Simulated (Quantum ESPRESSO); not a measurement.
# KClO3: valence-band photoemission, part 2 of 11

What would valence photoemission of KClO3 look like, and what sets its shape?

Quantum ESPRESSO 7.5; DFT, PBEsol, plane waves, ultrasoft GBRV pseudopotentials, scalar-relativistic (the session's first sound run).

So far. Step 2 (The base run: self-consistent run): At this level the gap is 5.14 eV on the k-mesh of the self-consistent run, which can miss the band edges.

## Step 3: The base run: levels for the DOS

The levels for the density of states are solved on the fixed potential, without another SCF cycle.

Contents of nscf.in:

```
&control
  calculation = 'nscf'
  prefix = 'pes'
  outdir = './tmp'
  pseudo_dir = './pp'
  verbosity = 'high'
/
&system
  ibrav = 0
  nat = 5
  ntyp = 3
  ecutwfc = 40.0
  ecutrho = 200.0
  occupations = 'smearing'
  nbnd = 31
  smearing = 'fd'
  degauss = 0.00147
/
&electrons
  conv_thr = 3e-08
  mixing_beta = 0.5
  electron_maxstep = 120
  diago_full_acc = .true.
/
ATOMIC_SPECIES
K 39.0983 k_pbesol_v1.4.uspp.F.UPF
Cl 35.4500 cl_pbesol_v1.4.uspp.F.UPF
O 15.9990 o_pbesol_v1.2.uspp.F.UPF
CELL_PARAMETERS angstrom
 2.912008200 1.681248718 3.034903401
 -2.912008200 1.681248718 3.034903401
 0.000000000 -3.362497436 3.034903401
ATOMIC_POSITIONS crystal
K 0.981463000 0.981463000 0.981463000
Cl 0.489136000 0.489136000 0.489136000
O 0.412752000 0.412752000 0.828861000
O 0.412752000 0.828861000 0.412752000
O 0.828861000 0.412752000 0.412752000
K_POINTS automatic
10 10 10 0 0 0
```

Started as:

```sh
OMP_NUM_THREADS=1 mpirun -n 4 pw.x -nk 4 -in nscf.in > nscf.out
```

Output:

```text
[banner, memory and clock lines left out]
Program PWSCF v.7.5 starts

          URL

     Atomic positions and unit cell read from directory:
     ./tmp/pes.save/

     Message from routine setup:
     using ibrav=0 with symmetry is DISCOURAGED, use correct ibrav instead

     G-vector sticks info

     bravais-lattice index     =            0
     lattice parameter (alat)  =       8.5597  a.u.
     unit-cell volume          =     601.6131 (a.u.)^3
     number of atoms/cell      =            5
     number of atomic types    =            3
     number of electrons       =        34.00
     number of Kohn-Sham states=           31
     kinetic-energy cutoff     =      40.0000  Ry
     charge density cutoff     =     200.0000  Ry
     Exchange-correlation= SLA  PW   PSX  PSC
                           (   1   4  10   8   0   0   0)

     celldm(1)=   8.559652  celldm(2)=   0.000000  celldm(3)=   0.000000
     celldm(4)=   0.000000  celldm(5)=   0.000000  celldm(6)=   0.000000

     crystal axes: (cart. coord. in units of alat)
               a(1) = (   0.642888   0.371172   0.670020 )
               a(2) = (  -0.642888   0.371172   0.670020 )
               a(3) = (   0.000000  -0.742343   0.670020 )

     reciprocal axes: (cart. coord. in units 2 pi/alat)
               b(1) = (  0.777740  0.449029  0.497498 )
               b(2) = ( -0.777740  0.449029  0.497498 )
               b(3) = (  0.000000 -0.898057  0.497498 )

     PseudoPot. # 1 for K  read from file:
     ./pp/k_pbesol_v1.4.uspp.F.UPF
     Pseudo is Ultrasoft + core correction, Zval =  9.0
     Generated by new atomic code, or converted to UPF format
     Using radial grid of  841 points,  6 beta functions with:
                l(1) =   0
                l(2) =   0
                l(3) =   1
                l(4) =   1
                l(5) =   2
                l(6) =   2
     Q(r) pseudized with  6 coefficients,  rinner =    1.500   1.500   1.500
                                                       1.500   1.500

     PseudoPot. # 2 for Cl read from file:
     ./pp/cl_pbesol_v1.4.uspp.F.UPF
     Pseudo is Ultrasoft + core correction, Zval =  7.0
     Generated by new atomic code, or converted to UPF format
     Using radial grid of  909 points,  6 beta functions with:
                l(1) =   0
                l(2) =   0
                l(3) =   1
                l(4) =   1
                l(5) =   2
                l(6) =   2
     Q(r) pseudized with  8 coefficients,  rinner =    1.300   1.300   1.300
                                                       1.300   1.300

     PseudoPot. # 3 for O  read from file:
     ./pp/o_pbesol_v1.2.uspp.F.UPF
     Pseudo is Ultrasoft + core correction, Zval =  6.0
     Generated by new atomic code, or converted to UPF format
     Using radial grid of  737 points,  5 beta functions with:
                l(1) =   0
                l(2) =   0
                l(3) =   1
                l(4) =   1
                l(5) =   2
     Q(r) pseudized with  8 coefficients,  rinner =    0.900   0.900   0.900
                                                       0.900   0.900

     atomic species   valence    mass     pseudopotential
     K                 9.00    39.09830     K ( 1.00)
     Cl                7.00    35.45000     Cl( 1.00)
     O                 6.00    15.99900     O ( 1.00)

      6 Sym. Ops. (no inversion) found

                                    s                        frac. trans.

      isym =  1     identity

 cryst.   s( 1) = (     1          0          0      )
                  (     0          1          0      )
                  (     0          0          1      )

 cart.    s( 1) = (  1.0000000  0.0000000  0.0000000 )
                  (  0.0000000  1.0000000  0.0000000 )
                  (  0.0000000 -0.0000000  1.0000000 )

      isym =  2     120 deg rotation - cryst. axis [0,0,1]

 cryst.   s( 2) = (     0          1          0      )
                  (     0          0          1      )
                  (     1          0          0      )

 cart.    s( 2) = ( -0.5000000 -0.8660254 -0.0000000 )
                  (  0.8660254 -0.5000000 -0.0000000 )
                  (  0.0000000  0.0000000  1.0000000 )

      isym =  3     120 deg rotation - cryst. axis [0,0,-1]

 cryst.   s( 3) = (     0          0          1      )
                  (     1          0          0      )
                  (     0          1          0      )

 cart.    s( 3) = ( -0.5000000  0.8660254  0.0000000 )
                  ( -0.8660254 -0.5000000 -0.0000000 )
                  ( -0.0000000  0.0000000  1.0000000 )

      isym =  4     inv. 180 deg rotation - cart. axis [1,0,0]

 cryst.   s( 4) = (     0          1          0      )
                  (     1          0          0      )
                  (     0          0          1      )

 cart.    s( 4) = ( -1.0000000  0.0000000  0.0000000 )
                  ( -0.0000000  1.0000000  0.0000000 )
                  ( -0.0000000 -0.0000000  1.0000000 )

      isym =  5     inv. 180 deg rotation - cryst. axis [0,1,0]

 cryst.   s( 5) = (     1          0          0      )
                  (     0          0          1      )
                  (     0          1          0      )

 cart.    s( 5) = (  0.5000000  0.8660254  0.0000000 )
                  (  0.8660254 -0.5000000 -0.0000000 )
                  (  0.0000000  0.0000000  1.0000000 )

      isym =  6     inv. 180 deg rotation - cryst. axis [1,1,0]

 cryst.   s( 6) = (     0          0          1      )
                  (     0          1          0      )
                  (     1          0          0      )

 cart.    s( 6) = (  0.5000000 -0.8660254 -0.0000000 )
                  ( -0.8660254 -0.5000000 -0.0000000 )
                  ( -0.0000000  0.0000000  1.0000000 )

   Cartesian axes

     site n.     atom                  positions (alat units)
         1        K      tau(   1) = (   0.0000000  -0.0000000   1.9727990  )
         2        Cl     tau(   2) = (   0.0000000   0.0000000   0.9831924  )
         3        O      tau(   3) = (   0.0000000  -0.3088957   1.1084573  )
         4        O      tau(   4) = (  -0.2675115   0.1544478   1.1084573  )
         5        O      tau(   5) = (   0.2675115   0.1544478   1.1084573  )

   Crystallographic axes

     site n.     atom                  positions (cryst. coord.)
         1        K      tau(   1) = (  0.9814630  0.9814630  0.9814630  )
         2        Cl     tau(   2) = (  0.4891360  0.4891360  0.4891360  )
         3        O      tau(   3) = (  0.4127520  0.4127520  0.8288610  )
         4        O      tau(   4) = (  0.4127520  0.8288610  0.4127520  )
[...]
k = 0.0000-0.2694 0.2985 (  2571 PWs)   bands (ev):

[...]
k = 0.0000 0.5388-0.1492 (  2578 PWs)   bands (ev):

[...]
k = 0.0000 0.4490-0.0995 (  2585 PWs)   bands (ev):

[...]
k = 0.0000 0.3592-0.0497 (  2572 PWs)   bands (ev):

[...]
k = 0.0000 0.2694 0.0000 (  2577 PWs)   bands (ev):

[...]
k = 0.0000 0.1796 0.0497 (  2578 PWs)   bands (ev):

[...]
k =-0.0778-0.0449 0.2487 (  2570 PWs)   bands (ev):

[...]
k =-0.0778-0.1347 0.2985 (  2567 PWs)   bands (ev):

[...]
k =-0.0778-0.2245 0.3482 (  2570 PWs)   bands (ev):

[...]
k =-0.0778 0.5837-0.0995 (  2578 PWs)   bands (ev):

[...]
k =-0.0778 0.4939-0.0497 (  2572 PWs)   bands (ev):

[...]
k =-0.0778 0.4041 0.0000 (  2572 PWs)   bands (ev):

[...]
k =-0.0778 0.3143 0.0497 (  2576 PWs)   bands (ev):

[...]
k =-0.0778 0.2245 0.0995 (  2577 PWs)   bands (ev):

[...]
k =-0.1555-0.0898 0.3482 (  2567 PWs)   bands (ev):

[...]
k =-0.1555-0.1796 0.3980 (  2564 PWs)   bands (ev):

[...]
k =-0.1555 0.6286-0.0497 (  2569 PWs)   bands (ev):

[...]
k =-0.1555 0.5388 0.0000 (  2572 PWs)   bands (ev):

[...]
k =-0.1555 0.4490 0.0497 (  2577 PWs)   bands (ev):

[...]
k =-0.1555 0.3592 0.0995 (  2579 PWs)   bands (ev):

[...]
k =-0.1555 0.2694 0.1492 (  2576 PWs)   bands (ev):

[...]
k =-0.2333-0.1347 0.4477 (  2568 PWs)   bands (ev):

[...]
k =-0.2333 0.6735 0.0000 (  2569 PWs)   bands (ev):

[...]
k =-0.2333 0.5837 0.0497 (  2566 PWs)   bands (ev):

[...]
k =-0.2333 0.4939 0.0995 (  2572 PWs)   bands (ev):

[...]
k =-0.2333 0.4041 0.1492 (  2577 PWs)   bands (ev):

[...]
k =-0.2333 0.3143 0.1990 (  2582 PWs)   bands (ev):

[...]
k = 0.4666 0.2694-0.4477 (  2555 PWs)   bands (ev):

[...]
k = 0.4666 0.1796-0.3980 (  2562 PWs)   bands (ev):

[...]
k = 0.4666 0.0898-0.3482 (  2565 PWs)   bands (ev):

[...]
k = 0.4666-0.0000-0.2985 (  2575 PWs)   bands (ev):

[...]
k = 0.4666-0.0898-0.2487 (  2568 PWs)   bands (ev):

[...]
k = 0.3889 0.2245-0.3482 (  2568 PWs)   bands (ev):

[...]
k = 0.3889 0.1347-0.2985 (  2571 PWs)   bands (ev):

[...]
k = 0.3889 0.0449-0.2487 (  2576 PWs)   bands (ev):

[...]
k = 0.3111 0.1796-0.2487 (  2574 PWs)   bands (ev):

[...]
k = 0.3111 0.0898-0.1990 (  2580 PWs)   bands (ev):

[...]
k = 0.2333 0.1347-0.1492 (  2583 PWs)   bands (ev):

[...]
k = 0.0000 0.0000 0.2985 (  2573 PWs)   bands (ev):

[...]
k = 0.0000-0.0898 0.3482 (  2556 PWs)   bands (ev):

[...]
k = 0.0000-0.1796 0.3980 (  2569 PWs)   bands (ev):

[...]
k = 0.0000 0.6286-0.0497 (  2573 PWs)   bands (ev):

[...]
k = 0.0000 0.5388 0.0000 (  2578 PWs)   bands (ev):

[...]
k = 0.0000 0.4490 0.0497 (  2571 PWs)   bands (ev):

[...]
k = 0.0000 0.3592 0.0995 (  2588 PWs)   bands (ev):

[...]
k =-0.0778-0.0449 0.3980 (  2563 PWs)   bands (ev):

[...]
k =-0.0778-0.1347 0.4477 (  2563 PWs)   bands (ev):

[...]
k =-0.0778 0.6735 0.0000 (  2568 PWs)   bands (ev):

[...]
k =-0.1555-0.0898 0.4975 (  2566 PWs)   bands (ev):

[...]
k =-0.1555 0.5388 0.1492 (  2566 PWs)   bands (ev):

[...]
k =-0.1555 0.4490 0.1990 (  2572 PWs)   bands (ev):

[...]
k = 0.5444 0.3143-0.3980 (  2561 PWs)   bands (ev):

[...]
k = 0.3889 0.2245-0.1990 (  2575 PWs)   bands (ev):

[...]
k =-0.0000-0.0000 0.4477 (  2550 PWs)   bands (ev):

[...]
k =-0.0000-0.0898 0.4975 (  2555 PWs)   bands (ev):

[...]
k =-0.0000 0.7184 0.0497 (  2575 PWs)   bands (ev):

[...]
k =-0.0000 0.6286 0.0995 (  2575 PWs)   bands (ev):

[...]
k =-0.0000 0.5388 0.1492 (  2564 PWs)   bands (ev):

[...]
k =-0.0778-0.0449 0.5472 (  2561 PWs)   bands (ev):

[...]
k =-0.0778 0.7633 0.0995 (  2564 PWs)   bands (ev):

[...]
k =-0.0778 0.6735 0.1492 (  2563 PWs)   bands (ev):

[...]
k =-0.0778 0.5837 0.1990 (  2559 PWs)   bands (ev):

[...]
k = 0.6222 0.3592-0.3482 (  2556 PWs)   bands (ev):

[...]
k = 0.6222 0.2694-0.2985 (  2553 PWs)   bands (ev):

[...]
k = 0.6222 0.1796-0.2487 (  2562 PWs)   bands (ev):

[...]
occupation numbers
[...]
k = 0.5444 0.3143-0.2487 (  2540 PWs)   bands (ev):

[...]
occupation numbers
[...]
k = 0.0000 0.0000 0.5970 (  2550 PWs)   bands (ev):

[...]
occupation numbers
[...]
k = 0.0000 0.8083 0.1492 (  2555 PWs)   bands (ev):

[...]
occupation numbers
[...]
k = 0.0000 0.7184 0.1990 (  2550 PWs)   bands (ev):

[...]
12.7858  12.9740  13.4343  14.0398  14.3109  14.9995  16.6181

     occupation numbers
[...]
0.0000   0.0000   0.0000   0.0000   0.0000   0.0000   0.0000

          k = 0.7000 0.4041-0.2985 (  2560 PWs)   bands (ev):

[...]
12.9619  13.2938  13.6253  13.7163  13.9881  14.7770  16.5686

     occupation numbers
[...]
0.0000   0.0000   0.0000   0.0000   0.0000   0.0000   0.0000

          k = 0.7000 0.3143-0.2487 (  2564 PWs)   bands (ev):

[...]
12.9258  13.0779  13.5667  13.8167  14.1289  14.9323  16.6302

     occupation numbers
[...]
1.0000   1.0000   1.0000   1.0000   1.0000   1.0000   1.0000   1.0000
     1.0000   0.0000   0.0000   0.0000   0.0000   0.0000   0.0000   0.0000
     0.0000   0.0000   0.0000   0.0000   0.0000   0.0000   0.0000

          k = 0.0000 0.0000-0.7462 (  2556 PWs)   bands (ev):

   -25.4301 -21.8488 -16.7969 -16.7969  -9.2957  -9.0280  -9.0280  -8.7420
    -4.4911  -4.1545  -4.1545  -0.6913  -0.6913   0.9425   0.9425   1.8216
     2.1017   7.2426   7.2426   7.9851  10.4361  11.3751  12.0632  12.0632
    13.3050  13.3050  13.5470  13.7721  13.7721  14.5250  16.5455

     occupation numbers
     1.0000   1.0000   1.0000   1.0000   1.0000   1.0000   1.0000   1.0000
     1.0000   1.0000   1.0000   1.0000   1.0000   1.0000   1.0000   1.0000
     1.0000   0.0000   0.0000   0.0000   0.0000   0.0000   0.0000   0.0000
     0.0000   0.0000   0.0000   0.0000   0.0000   0.0000   0.0000

     the Fermi energy is     6.7282 ev
     (compare with:     6.7693 eV, computed in scf)

     XML data file, pseudopotentials, collected wavefunctions

                                        0.00s GPU  (    2340 calls)
```

The job ended after 78 s (4 MPI ranks of Arm Neoverse V1, shared host).

This step gave:

| Quantity | Value |
| --- | --- |
| Fermi energy | 6.728 eV |

[end of part 2 of 11]

[Logs are printed without paths, hosts, clocks, repeated set-up lines and the standing remarks that a program may print on its own settings, such as how far it seeks lower states.]

[Hosts, paths, dates, database ids (printed as entryN), source tags and the programs' standing remarks are cut or masked in the printed files.]

[Maps of the electrostatic potential energy from the unnamed code leave out the sawtooth potential of an applied field or a dipole correction, so their vacuum need not be flat; work functions include it.]

[Peak lists hold at most the 14 tallest peaks of each spectrum; further lines can be left out.]
